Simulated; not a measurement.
# V_F (F centre) in LiF (Fm-3m), charge 0

Aim: the structure, spin and electronic states of V_F (F centre) in LiF (Fm-3m) with charge 0. The model is a cell of 64 host atoms with 1 F taken out.

Calculated with an electronic-structure code; plane-wave PAW DFT, r2SCAN; relaxation and single points of a defect supercell.

**1. Starting point**

The cell holds 63 atoms: 32 Li and 31 F. Its edges and angles: a = 7.979 Å, b = 7.979 Å, c = 7.979 Å, α = 90.0°, β = 90.0°, γ = 90.0°. It derives from LiF (space group Fm-3m). Nearest the centre at fractional (0.250, 0.500, 0.500): Li12 at 1.99 Å, Li27 at 1.99 Å, Li28 at 1.99 Å, Li19 at 1.99 Å, Li25 at 1.99 Å, Li56 at 1.99 Å, F14 at 2.82 Å, F8 at 2.82 Å.

Coordinates:

```xyz
63
Lattice="7.9793 0.0000 0.0000 0.0000 7.9793 0.0000 0.0000 0.0000 7.9793" Properties=species:S:1:pos:R:3 pbc="T T T"
Li    0.0000    0.0000    0.0000
Li    0.0000    1.9948    1.9948
Li    1.9948    0.0000    1.9948
Li    1.9948    1.9948    0.0000
F     0.0000    0.0000    1.9948
F     0.0000    1.9948    0.0000
F     1.9948    0.0000    0.0000
F     1.9948    1.9948    1.9948
Li    0.0000    0.0000    3.9896
Li    0.0000    1.9948    5.9845
Li    1.9948    0.0000    5.9845
Li    1.9948    1.9948    3.9896
F     0.0000    0.0000    5.9845
F     0.0000    1.9948    3.9896
F     1.9948    0.0000    3.9896
F     1.9948    1.9948    5.9845
Li    0.0000    3.9896    0.0000
Li    0.0000    5.9845    1.9948
Li    1.9948    3.9896    1.9948
Li    1.9948    5.9845    0.0000
F     0.0000    3.9896    1.9948
F     0.0000    5.9845    0.0000
F     1.9948    3.9896    0.0000
F     1.9948    5.9845    1.9948
Li    0.0000    3.9896    3.9896
Li    0.0000    5.9845    5.9845
Li    1.9948    3.9896    5.9845
Li    1.9948    5.9845    3.9896
F     0.0000    3.9896    5.9845
F     0.0000    5.9845    3.9896
F     1.9948    5.9845    5.9845
Li    3.9896    0.0000    0.0000
Li    3.9896    1.9948    1.9948
Li    5.9845    0.0000    1.9948
Li    5.9845    1.9948    0.0000
F     3.9896    0.0000    1.9948
F     3.9896    1.9948    0.0000
F     5.9845    0.0000    0.0000
F     5.9845    1.9948    1.9948
Li    3.9896    0.0000    3.9896
Li    3.9896    1.9948    5.9845
Li    5.9845    0.0000    5.9845
Li    5.9845    1.9948    3.9896
F     3.9896    0.0000    5.9845
F     3.9896    1.9948    3.9896
F     5.9845    0.0000    3.9896
F     5.9845    1.9948    5.9845
Li    3.9896    3.9896    0.0000
Li    3.9896    5.9845    1.9948
Li    5.9845    3.9896    1.9948
Li    5.9845    5.9845    0.0000
F     3.9896    3.9896    1.9948
F     3.9896    5.9845    0.0000
F     5.9845    3.9896    0.0000
F     5.9845    5.9845    1.9948
Li    3.9896    3.9896    3.9896
Li    3.9896    5.9845    5.9845
Li    5.9845    3.9896    5.9845
Li    5.9845    5.9845    3.9896
F     3.9896    3.9896    5.9845
F     3.9896    5.9845    3.9896
F     5.9845    3.9896    3.9896
F     5.9845    5.9845    5.9845
```

Known beforehand: the electronic dielectric constant, 2.09, and the static one, 9.00, computed on the host (DFPT, PBEsol, on the r2SCAN cell), and a cell off the functional's own equilibrium shifts the ionic part.

The cell's shortest repeat is 8.0 Å.

The run is spin-polarised, with the moment locked to 1 μB.

**2. Geometry, r2SCAN**

Each atom starts 0.05 Å or so off its site in a random direction: a symmetric start keeps its symmetry, and would miss off-centre moves and Jahn–Teller distortions. Forces are taken at the zone centre alone. The electron count is odd, so at least one spin is unpaired; this run locks the moment at 1 μB.

Contents of q0_M1.relax_smeared/input.yaml:

```yaml
crystal:
  lattice:
    - [3.98963446, 0.0, 0.0]
    - [0.0, 3.98963446, 0.0]
    - [0.0, 0.0, 3.98963446]
  atoms:
    - { symbol: Li, position: [0.0, 0.0, 0.0] }
    - { symbol: Li, position: [0.0, 0.5, 0.5] }
    - { symbol: Li, position: [0.5, 0.0, 0.5] }
    - { symbol: Li, position: [0.5, 0.5, 0.0] }
    - { symbol: F, position: [0.0, 0.0, 0.5] }
    - { symbol: F, position: [0.0, 0.5, 0.0] }
    - { symbol: F, position: [0.5, 0.0, 0.0] }
    - { symbol: F, position: [0.5, 0.5, 0.5] }
  supercell: [2, 2, 2]
  defects: [{ vacancy: 30 }]
basis:
  ecutwfc: 500
  xc_grid: 2
hamiltonian:
  xc: r2scan
kpoints:
  mp_grid: { grid: [1, 1, 1] }
magnetization:
  spin_polarized: true
  initial_magnetization: 1
  spin_locking: { lock_magnetization: hard }
scf:
  occupations: { method: fermi_dirac, width: 0.01 }
  max_iter: 80
output:
  forces: true
  charged_corrections: { epsilon: 2.09, static_epsilon: 9.0 }
relax:
  f_tol: 0.01
  max_steps: 80
  random_displacement: { amplitude: 0.05, seed: 7 }
checkpoint:
  write: "../q0_M1.relax_smeared.run"
  compress: false
  write_wavefunctions: true
  write_every: 100000
```

On the command line:

```console
$ dft run input.yaml --threads 4 --pin off --max-ram 7536MiB --backend cpu --events-out ev --progress --plain --runs-dir out
```

Numbers of over 12 decimals in the logs are rounded to 6 here.

Log:

```text
[... repeated set-up lines and file paths are left out, and long positions are rounded to six places ...]
Warning: This run holds its total moment fixed (magnetization.spin_locking.lock_magnetization: hard) and mixes its density by anderson or broyden (scf.mixing.algorithm, typed or taken by auto). [...]
Engine: dft, x86_64-unknown-linux-gnu
Pseudopotentials: kind: paw
Pseudopotential: Li, paw, valence charge 3, recommended cutoff 500 eV (meta_gga), Li.paw
Pseudopotential: F, paw, valence charge 7, recommended cutoff 500 eV (meta_gga), F.paw
Functional definition: r2SCAN
  parameter k0 = 0.174
  parameter k1 = 0.065
  parameter a1 = 4.9479
  exchange = r2scan_x(k0 = k0, k1 = k1, a1 = a1)
  correlation = r2scan_c
Crystal: 63 atoms, lattice volume = 508.030 Å³
Basis set: ecut = 500 eV, 12965 PW (Γ), exchange–correlation on 120×120×120 points (8 copies of the dense FFT grid, shifted against one another)
Bands: 220, of which v1, the nominal top of the filled ones, is band 157 counted from 1 (156 counted from 0)
Symmetry: 1 space group operations
k-points: 1
Non-local potential: Li, projectors of the file, l = 0: 3, l = 1: 2, l = 2: 1
Non-local potential: F, projectors of the file, l = 0: 2, l = 1: 2, l = 2: 1
PAW form: soft (Blöchl's): semilocal exchange-correlation on the pseudo side does not see the compensation charge
PAW frozen core: F, regenerated for the run's functional (the file was generated under x = pbe(κ = 0.804, μ = 0.219515), c = pbe(β = 0.066725))
PAW one-centre angular grid: Li, 302 points (default); XC on 327 of its mesh's 2665 points in the sphere
PAW one-centre angular grid: F, 302 points (default); XC on 160 Gauss nodes
Initial density: superposition of atomic densities (chi_scale 0.1, normalization cell, long waves kept (reshape's long-wave potential 0.35 eV rms))
Starting moments: Σ|m| = 1 μB on 63 of 63 sites
Initial wavefunctions: pseudopotential atomic-orbital guess
Functional: x = r2scan, c = r2scan; τ floored in thin density (d = 2e-4 eV/Å³)
iter 1 solved again at ethr=3.06e-3 eV; its pass at ethr=3.10e-3 eV (dr2=9.58e0 eV) is discarded
SCF iter   1: F=—  HF=-31763.171535 eV  |F-HF|=—  |Δ(HF+E_count)|=         —  Δρ=3.11e-2 (↑2.85e-2 ↓3.11e-2)  dr2=9.59e0  dr2_τ=1.92e-1  dr2_m=1.03e-1  M=1.000 μB ∫|m|=1.032 μB  β_m=1.20  ethr=3.06e-3  ⟨swp⟩=15.0  Hψ=4062  notcnv=0  defer=4
preconditioner: auto → Resta (q_TF=auto, 2.517 Å⁻¹)  ε∞=2.9  [insulator: Δε(μ)=4.450 eV  Ē_g=16.267 eV  σ=0.010 eV  W_gap=1.00  n_scr=146 (ndim 8)  ℏωp=22.5 eV  f_vac=0.000  D(μ)=0.00/eV (n_scr^D=0)  ε∞_Penn≈2.9]
spin=Collinear: Resta preconditioning applied to the charge; magnetization (m = ρ↑ − ρ↓) channel mixes plain (no charge-response kernel on spin).
SCF iter   2: F=—  HF=-31769.485483 eV  |F-HF|=—  |Δ(HF+E_count)|=    6.31e0  Δρ=2.16e-2 (↑2.16e-2 ↓2.09e-2)  dr2=5.24e0  dr2_τ=1.69e-1  dr2_m=2.01e-3  M=1.000 μB ∫|m|=1.051 μB  β_m=1.20  ethr=3.06e-3  ⟨swp⟩=4.5  Hψ=709  notcnv=0  defer=1  κ⁻¹=1.0e0(r=1)
SCF iter   3: F=—  HF=-31771.510872 eV  |F-HF|=—  |Δ(HF+E_count)|=    2.03e0  Δρ=8.97e-3 (↑7.89e-3 ↓8.97e-3)  dr2=1.02e0  dr2_τ=2.67e-2  dr2_m=6.85e-3  M=1.000 μB ∫|m|=1.018 μB  β_m=1.20  ethr=1.68e-3  ⟨swp⟩=2.0  Hψ=524  notcnv=0  defer=110  κ⁻¹=1.8e-1(r=2)
SCF iter   4: F=—  HF=-31771.664680 eV  |F-HF|=—  |Δ(HF+E_count)|=   1.54e-1  Δρ=2.39e-3 (↑2.19e-3 ↓2.39e-3)  dr2=7.82e-2  dr2_τ=6.35e-3  dr2_m=1.28e-3  M=1.000 μB ∫|m|=1.023 μB  β_m=1.20  ethr=3.26e-4  ⟨swp⟩=3.5  Hψ=757  notcnv=0  defer=110  κ⁻¹=3.0e-2(r=3)
SCF iter   5: F=—  HF=-31771.712079 eV  |F-HF|=—  |Δ(HF+E_count)|=   4.74e-2  Δρ=1.48e-3 (↑1.48e-3 ↓1.38e-3)  dr2=1.92e-2  dr2_τ=3.77e-4  dr2_m=2.58e-4  M=1.000 μB ∫|m|=1.019 μB  β_m=1.20  ethr=2.50e-5  ⟨swp⟩=3.0  Hψ=582  notcnv=0  defer=110  κ⁻¹=5.6e-3(r=4)
SCF iter   6: F=—  HF=-31771.727671 eV  |F-HF|=—  |Δ(HF+E_count)|=   1.56e-2  Δρ=9.40e-4 (↑9.32e-4 ↓9.40e-4)  dr2=7.53e-3  dr2_τ=1.53e-4  dr2_m=8.58e-6  M=1.000 μB ∫|m|=1.020 μB  β_m=1.20  ethr=6.13e-6  ⟨swp⟩=3.0  Hψ=530  notcnv=0  defer=110  κ⁻¹=5.2e-4(r=5)
SCF iter   7: F=—  HF=-31771.735063 eV  |F-HF|=—  |Δ(HF+E_count)|=   7.39e-3  Δρ=1.83e-4 (↑1.69e-4 ↓1.83e-4)  dr2=4.87e-4  dr2_τ=1.09e-5  dr2_m=1.57e-5  M=1.000 μB ∫|m|=1.021 μB  β_m=1.20  ethr=2.41e-6  ⟨swp⟩=2.5  Hψ=648  notcnv=0  defer=110  κ⁻¹=1.3e-4(r=6)
SCF iter   8: F=—  HF=-31771.734826 eV  |F-HF|=—  |Δ(HF+E_count)|=   2.37e-4  Δρ=9.98e-5 (↑9.98e-5 ↓9.65e-5)  dr2=9.18e-5  dr2_τ=2.65e-6  dr2_m=6.74e-7  M=1.000 μB ∫|m|=1.020 μB  β_m=1.20  ethr=1.56e-7  ⟨swp⟩=2.5  Hψ=640  notcnv=0  defer=110  κ⁻¹=1.8e-5(r=7)
SCF iter   9: F=—  HF=-31771.734870 eV  |F-HF|=—  |Δ(HF+E_count)|=   4.36e-5  Δρ=5.93e-5 (↑5.83e-5 ↓5.93e-5)  dr2=3.57e-5  dr2_τ=8.47e-7  dr2_m=2.55e-7  M=1.000 μB ∫|m|=1.020 μB  β_m=1.20  ethr=2.93e-8  ⟨swp⟩=2.0  Hψ=633  notcnv=0  defer=110  κ⁻¹=3.5e-6(r=8)
SCF iter  10: F=—  HF=-31771.734893 eV  |F-HF|=—  |Δ(HF+E_count)|=   2.34e-5  Δρ=1.23e-5 (↑1.16e-5 ↓1.23e-5)  dr2=2.13e-6  dr2_τ=6.01e-8  dr2_m=1.10e-8  M=1.000 μB ∫|m|=1.020 μB  β_m=1.20  ethr=7.99e-10  ⟨swp⟩=1.5  Hψ=1093  notcnv=0  κ⁻¹=3.6e-7(r=8)
SCF iter  11: F=—  HF=-31771.734893 eV  |F-HF|=—  |Δ(HF+E_count)|=   7.90e-7  Δρ=6.69e-6 (↑6.69e-6 ↓6.41e-6)  dr2=5.15e-7  dr2_τ=2.14e-8  dr2_m=4.18e-9  M=1.000 μB ∫|m|=1.020 μB  β_m=1.20  ethr=6.80e-10  ⟨swp⟩=3.0  Hψ=1055  notcnv=0  κ⁻¹=3.3e-7(r=8)
SCF iter  12: F=-31771.734892 eV  HF=-31771.734892 eV  |F-HF|=5.16e-8  |Δ(HF+E_count)|=   4.29e-7  Δρ=4.00e-6 (↑3.89e-6 ↓4.00e-6)  dr2=1.68e-7  dr2_τ=6.90e-9  dr2_m=7.22e-10  M=1.000 μB ∫|m|=1.020 μB  ethr=1.64e-10  ⟨swp⟩=3.0  Hψ=1001  notcnv=0
SCF 1 converged in 12 iterations: F = -31771.734892 eV  dr2 = 1.68e-7
  greatest PAW one-centre occupation: 0.999 electrons in one spin orbital (limit 2), on the Li atom at site 32 (counted from 0), in its partial waves of l = 0
relax step   1: F+E_penalty+E_count = -31771.73489215 eV  Δ(F+E_penalty+E_count) = +0.000e0 eV  max|allowed force component| = 3.860e-1 eV/Å  Δτ_max = 0.0000 Å  (12 SCF iters, dr2 threshold 2.50e-6 eV, accepted)
[... the SCF cycles and remarks between the steps are left out from here to the last step ...]
relax step   2: F+E_penalty+E_count = -31771.94223927 eV  Δ(F+E_penalty+E_count) = -2.073e-1 eV  max|allowed force component| = 2.519e-1 eV/Å  Δτ_max = 0.0488 Å  (8 SCF iters, dr2 threshold 9.31e-6 eV, accepted)
relax step   3: F+E_penalty+E_count = -31772.10541482 eV  Δ(F+E_penalty+E_count) = -1.632e-1 eV  max|allowed force component| = 1.032e-2 eV/Å  Δτ_max = 0.0521 Å  (8 SCF iters, dr2 threshold 3.97e-6 eV, accepted)
relax step   4: F+E_penalty+E_count = -31772.10541519 eV  Δ(F+E_penalty+E_count) = -3.725e-7 eV  max|allowed force component| = 1.048e-2 eV/Å  Δτ_max = 0.0000 Å  (4 SCF iters, accepted)
SCF iter   1: F=—  HF=-31772.105422 eV  |F-HF|=—  |Δ(HF+E_count)|=         —  Δρ=1.41e-4 (↑1.28e-4 ↓1.41e-4)  dr2=1.46e-4  dr2_τ=6.04e-4  dr2_m=4.74e-7  M=1.000 μB ∫|m|=1.020 μB  β_m=1.20  ethr=5.65e-7  ⟨swp⟩=4.0  Hψ=950  notcnv=0  defer=110
SCF iter   2: F=—  HF=-31772.105724 eV  |F-HF|=—  |Δ(HF+E_count)|=   3.02e-4  Δρ=9.92e-5 (↑9.92e-5 ↓9.90e-5)  dr2=8.32e-5  dr2_τ=3.16e-6  dr2_m=1.45e-8  M=1.000 μB ∫|m|=1.020 μB  β_m=1.20  ethr=4.67e-8  ⟨swp⟩=2.0  Hψ=778  notcnv=0  defer=110  κ⁻¹=1.0e0(r=1)
SCF iter   3: F=—  HF=-31772.105615 eV  |F-HF|=—  |Δ(HF+E_count)|=   1.09e-4  Δρ=4.62e-5 (↑4.61e-5 ↓4.62e-5)  dr2=2.17e-5  dr2_τ=6.30e-7  dr2_m=1.30e-8  M=1.000 μB ∫|m|=1.020 μB  β_m=1.20  ethr=2.66e-8  ⟨swp⟩=1.5  Hψ=331  notcnv=0  defer=110  κ⁻¹=3.5e-2(r=2)
SCF iter   4: F=—  HF=-31772.105626 eV  |F-HF|=—  |Δ(HF+E_count)|=   1.03e-5  Δρ=1.14e-5 (↑1.14e-5 ↓1.11e-5)  dr2=9.03e-7  dr2_τ=2.99e-8  dr2_m=1.25e-9  M=1.000 μB ∫|m|=1.020 μB  β_m=1.20  ethr=6.92e-9  ⟨swp⟩=2.5  Hψ=540  notcnv=0  defer=110  κ⁻¹=3.9e-4(r=3)
SCF iter   5: F=—  HF=-31772.105626 eV  |F-HF|=—  |Δ(HF+E_count)|=   3.01e-7  Δρ=6.11e-6 (↑6.01e-6 ↓6.11e-6)  dr2=2.70e-7  dr2_τ=1.31e-8  dr2_m=7.54e-10  M=1.000 μB ∫|m|=1.020 μB  β_m=1.20  ethr=2.89e-10  ⟨swp⟩=2.0  Hψ=424  notcnv=0  defer=110  κ⁻¹=2.0e-4(r=4)
SCF iter   6: F=-31772.105626 eV  HF=-31772.105626 eV  |F-HF|=2.48e-8  |Δ(HF+E_count)|=   1.83e-7  Δρ=1.89e-6 (↑1.89e-6 ↓1.89e-6)  dr2=3.43e-8  dr2_τ=1.90e-9  dr2_m=2.93e-10  M=1.000 μB ∫|m|=1.020 μB  ethr=3.19e-11  ⟨swp⟩=3.0  Hψ=1048  notcnv=0
SCF 5 converged in 6 iterations: F = -31772.105626 eV  dr2 = 3.43e-8
relax step   5: F+E_penalty+E_count = -31772.10562625 eV  Δ(F+E_penalty+E_count) = -2.111e-4 eV  max|allowed force component| = 1.631e-3 eV/Å  Δτ_max = 0.0023 Å  (6 SCF iters, accepted)
NSCF: frozen V_eff on 1 k-points
the band table was solved once a step of the walk had ended and its energy, with any forces and stress, was formed, with the checks that follow a solve (1985 applications of the Hamiltonian). They found nothing against the state; [...]
iter 1 solved again at ethr=1.10e-11 eV; its pass at ethr=3.10e-3 eV (dr2=3.44e-8 eV) is discarded
SCF iter   1: F=—  HF=-31772.105626 eV  |F-HF|=—  |Δ(HF+E_count)|=         —  Δρ=1.89e-6 (↑1.89e-6 ↓1.89e-6)  dr2=3.44e-8  dr2_τ=1.90e-9  dr2_m=2.93e-10  M=1.000 μB ∫|m|=1.020 μB  β_m=1.20  ethr=1.10e-11  ⟨swp⟩=1.0  Hψ=1220  notcnv=0
SCF iter   2: F=-31772.105626 eV  HF=-31772.105626 eV  |F-HF|=1.64e-8  |Δ(HF+E_count)|=   1.39e-8  Δρ=1.34e-6 (↑1.33e-6 ↓1.34e-6)  dr2=1.81e-8  dr2_τ=9.53e-10  dr2_m=6.97e-12  M=1.000 μB ∫|m|=1.020 μB  ethr=1.10e-11  ⟨swp⟩=2.0  Hψ=761  notcnv=0
SCF 6 converged in 2 iterations: F = -31772.105626 eV  dr2 = 1.81e-8
NSCF: frozen V_eff on 1 k-points
the band table was solved once a step of the walk had ended and its energy, with any forces and stress, was formed, with the checks that follow a solve (1528 applications of the Hamiltonian). They found nothing against the state; [...]
SCF converged after 2 iterations
Stability not checked: this state was not tested for a lower state beside it, because the mixer in use, unlike msr1, does not test its closes by its own steps (another_mixer; see scf.mixing.algorithm and scf.lower_state_search)
Magnetization: 1.0000 μB (157.0000 up, 156.0000 down)
Absolute magnetization: 1.0206 μB (∫|ρ↑−ρ↓|, with the PAW one-centre terms)
Spin contamination: 0.0006 ħ² per cell (⟨S²⟩ above its minimum at these occupations)
Per-site moments (μB) at R_I (Å): [(4.949013505411762e-5, 0.822059), (6.573781568332549e-5, 0.822232), (0.00028319, 0.819357), [... 60 left out ...]
Free energy (F): -31772.105626 eV
Harris-Foulkes:  -31772.105626 eV  (|F-HF|=1.64e-8)
Internal energy: -31772.105626 eV  (E = F + TS)
E sigma→0 (E₀):  -31772.105626 eV
Fermi energy:    7.719963 (↑ 8.875578, ↓ 4.577512) eV
--- Per-component energies (eV) ---
  E_band       = -4039.121488
  E_kinetic    = 7233.780975
  E_local      = -20375.176385  (includes V_loc(G=0)·N_el)
  E_nonlocal   = 1197.226410
  E_hartree    = 7212.680818
  E_xc         = -2836.902265
  E_vxc        = -4149.326736  (∫ρ·V_xc dr)
  E_paw        = -7000.195031  (= ΣΔE_a)
  E_vpaw       = -2671.618751  (= ΣTr[D̂ρ^β])
  E_aug_tail   = 0.035471  (compensation charges beyond the density's cutoff)
  E_vtau       = 300.596492  (kinetic-family band-sum trace: ∫τ·v_τ [+ j·A + Jᵃ·Aᵃ] dr)
  E_ewald      = -17202.582481
  E_core_change = -0.973137  (= ΣΔE_core)
  E_smearing   = -0.000000  (= −TS)
  E_closure    = -0.000000  (closes the sum)
  Σ components = -31772.105626   (vs F -31772.105626, Δ=0.00e0)
--- Forces (eV/Å), atoms counted from 1 ---
  atom   1  Li     0.00035428    -0.00005758     0.00005950
  atom   2  Li     0.00035966     0.00026209     0.00054007
  [... 5 atoms left out ...]
  atom   8  F     -0.00001157    -0.00099321    -0.00093081
  [... 3 atoms left out ...]
  atom  12  Li     0.00010862     0.00124996     0.00023346
  [... 1 atom left out ...]
  atom  14  F     -0.00105581    -0.00118228    -0.00006112
  [... 4 atoms left out ...]
  atom  19  Li    -0.00014767    -0.00006611     0.00138572
  [... 4 atoms left out ...]
  atom  24  F     -0.00020357     0.00096035    -0.00087610
  atom  25  Li     0.00129001    -0.00004370    -0.00003713
  [... 1 atom left out ...]
  atom  27  Li     0.00004432    -0.00022129    -0.00164633
  atom  28  Li    -0.00009004    -0.00118387    -0.00004559
  [... 2 atoms left out ...]
  atom  31  F      0.00004513     0.00110389     0.00093315
  [... 24 atoms left out ...]
  atom  56  Li    -0.00094573    -0.00023383     0.00012030
  [... 7 atoms left out ...]
  max |Σ_I F_I| component: 1.97e-3 eV/Å
--- Band table (eV) ---
  k-point 0 ↑: bands = ["-41.3909", "-41.3538", "-41.3538", "-41.3483", [... 212 left out ...] "19.5274", "19.5274", "19.5274", "19.5515"]
  k-point 0 ↓: bands = ["-41.3885", "-41.3522", "-41.3521", "-41.3473", [... 212 left out ...] "19.5286", "19.5286", "19.5287", "19.5546"]
--- Relaxed structure (5 steps of the walk, 5 accepted, 0 SCFs on fresh bases) ---
  F+E_penalty+E_count = -31772.10562625 eV   max|allowed force component| = 1.631e-3 eV/Å
  atoms:
    - { symbol: Li, position: [0.000284, -0.000789, -0.000161] }
    - { symbol: Li, position: [0.000730, 0.249400, 0.250021] }
    [... 5 atoms left out ...]
    - { symbol: F, position: [0.250533, 0.248194, 0.248790] }
    [... 3 atoms left out ...]
    - { symbol: Li, position: [0.250550, 0.244197, 0.499828] }
    [... 1 atom left out ...]
    - { symbol: F, position: [-0.000521, 0.248214, 0.499845] }
    [... 4 atoms left out ...]
    - { symbol: Li, position: [0.250564, 0.499197, 0.244803] }
    [... 4 atoms left out ...]
    - { symbol: F, position: [0.250537, 0.750276, 0.248815] }
    - { symbol: Li, position: [-0.004507, 0.499198, 0.499843] }
    [... 1 atom left out ...]
    - { symbol: Li, position: [0.250547, 0.499205, 0.754893] }
    - { symbol: Li, position: [0.250559, 0.754268, 0.499843] }
    [... 2 atoms left out ...]
    - { symbol: F, position: [0.250527, 0.750276, 0.750877] }
    [... 24 atoms left out ...]
    - { symbol: Li, position: [0.505547, 0.499202, 0.499834] }
    [... 7 atoms left out ...]
```

It took 50 s on 4 threads of Intel Xeon Platinum 8488C (Sapphire Rapids), shared host; peak memory 1.3 GiB; 3.1 min of CPU time.

The steps of the relaxation:

```
step  energy less that of the first step (eV)  largest force component (eV/Å)
   1                                   0.0000                          0.3860
   2                                  -0.2073                          0.2519
   3                                  -0.3705                          0.0103
   4                                  -0.3705                          0.0105
   5                                  -0.3707                          0.0016
```

The atoms that moved most (Å, from the sites as typed, ahead of the random displacement, the mean shift of all atoms taken out):

```
atom      dx      dy      dz  length
Li27   0.000   0.000   0.040   0.040
Li19   0.000   0.000  -0.040   0.040
Li28   0.000   0.040   0.000   0.040
Li25  -0.040   0.000   0.000   0.040
Li12   0.000  -0.040   0.000   0.040
Li56   0.040   0.000   0.000   0.040
  F8   0.000  -0.008  -0.008   0.012
 F52   0.008   0.000  -0.008   0.012
```

The largest force component ends at 0.0016 eV/Å, within the tolerance of 0.01 eV/Å. The energy fell by 0.37 eV, counted from the randomly displaced start.

The atoms nearest to the centre after the run:

```
atom  distance (Å)
Li28         2.029
Li25         2.031
Li27         2.034
Li19         2.036
Li56         2.039
Li12         2.041
 F30         2.825
 F31         2.828
 F29         2.829
 F24         2.829
 F21         2.831
 F61         2.831
 F14         2.834
 F60         2.835
 F16         2.836
 F52         2.837
```

(Continued in part 2 of 2.)

[Logs are printed without paths, hosts, clocks, repeated set-up lines and the standing remarks that a program may print on its own settings, such as how far it seeks lower states.]

[Hosts, paths, dates, database ids (printed as entryN), source tags and the programs' standing remarks are cut or masked in the printed files.]

[A defect's name tells the site on which it was built; relaxed atoms can leave that site.]

[For some hosts the program warned that the k-mesh of the response run may be too coarse for force constants and the static dielectric constant; such warnings are not shown here.]
